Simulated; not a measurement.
Entries from a set of simulations; values are calculated unless marked as measured.

## Angle-resolved view of trilayer T-CdCl2

The cell holds 9 atoms: 6 Cl and 3 Cd. Cell: a = 3.850 Å, b = 3.850 Å, c = 29.550 Å, α = 90.0°, β = 90.0°, γ = 120.0°. It derives from CdCl2. How the cell was made: sheets cut from a layered crystal; 3 sheets; fields of 0 to 0.4 V/Å follow.; then relaxed. Regions: L1, 1 atom (1 Cl); L2, 1 atom (1 Cd); L3, 1 atom (1 Cl); mid, 1 atom (1 Cd); rest, 5 atoms (4 Cl and 1 Cd). Vacuum lies along c.

```xyz
9
Lattice="3.8500 0.0000 0.0000 -1.9250 3.3342 0.0000 0.0000 0.0000 29.5500" Properties=species:S:1:pos:R:3
Cl    1.9250    1.1114   21.7512
Cd    0.0000    0.0000   20.3487
Cl    0.0000    2.2228   18.9559
Cl    0.0000    0.0000   16.1699
Cd    0.0000    2.2228   14.7750
Cl    1.9250    1.1114   13.3801
Cl    0.0000    2.2228   10.5941
Cd    1.9250    1.1114    9.2013
Cl    0.0000    0.0000    7.7988
```

```
method                                                                       : DFT, PBEsol, plane-wave PAW, default files, scalar-relativistic
program                                                                      : unnamed code
settings of one run                                                          : cutoff 420 eV, 12×12×1 k-mesh, Fermi-Dirac occupations, smearing width 0.02 eV, photon energies (21.2, 100, 1486.7, 5950) eV, gaussian fwhm 0.1 eV, lorentzian fwhm at zero 0.05 eV, lorentzian slope 0.03 eV per eV, sample temperature 300 K, light unpolarised, analyser angle 54.7 deg from the beam (unpolarised) or the polarisation (linear), emission gaussian fwhm 0.2 eV, emission angle 75 deg from the normal, DOS method Gaussian, spectral half width 0.15 eV, supercell matrix ([1, 0, 0], [0, 1, 0], [0, 0, 1]), primitive lattice ([3.85, 0.0, 0.0], [-1.925, 3.334198, 0.0], [0.0, 0.0, 29.55]) Å, paw, PAW set soft 2
cost                                                                         : 7 runs, 4 min in all on 4 threads of Arm Neoverse V2, shared host (the runs of this entry)
notes                                                                        : Spin–orbit coupling is left out, which matters for the heavy atoms here. The affinity uses the Kohn–Sham gap, which is too small, so the true affinity is lower and the true ionisation potential usually higher.
ionisation potential                                                         : 7.84 eV
electron affinity (Kohn–Sham)                                                : 4.28 eV
Cd 4d centre of the filled part above −10 eV, from the plotted curve, middle : -5.99 eV
```

The valence top of trilayer T-CdCl2 lies 7.84 eV below the vacuum and the lowest empty level 4.28 eV. The gap on the path is indirect, from a point between K and Γ to Γ.

[Logs are printed without paths, hosts, clocks, repeated set-up lines and the standing remarks that a program may print on its own settings, such as how far it seeks lower states.]

[Hosts, paths, dates, database ids (printed as entryN), source tags and the programs' standing remarks are cut or masked in the printed files.]

[Maps of the electrostatic potential energy from the program leave out the sawtooth potential of an applied field or a dipole correction, so their vacuum need not be flat; work functions include it.]
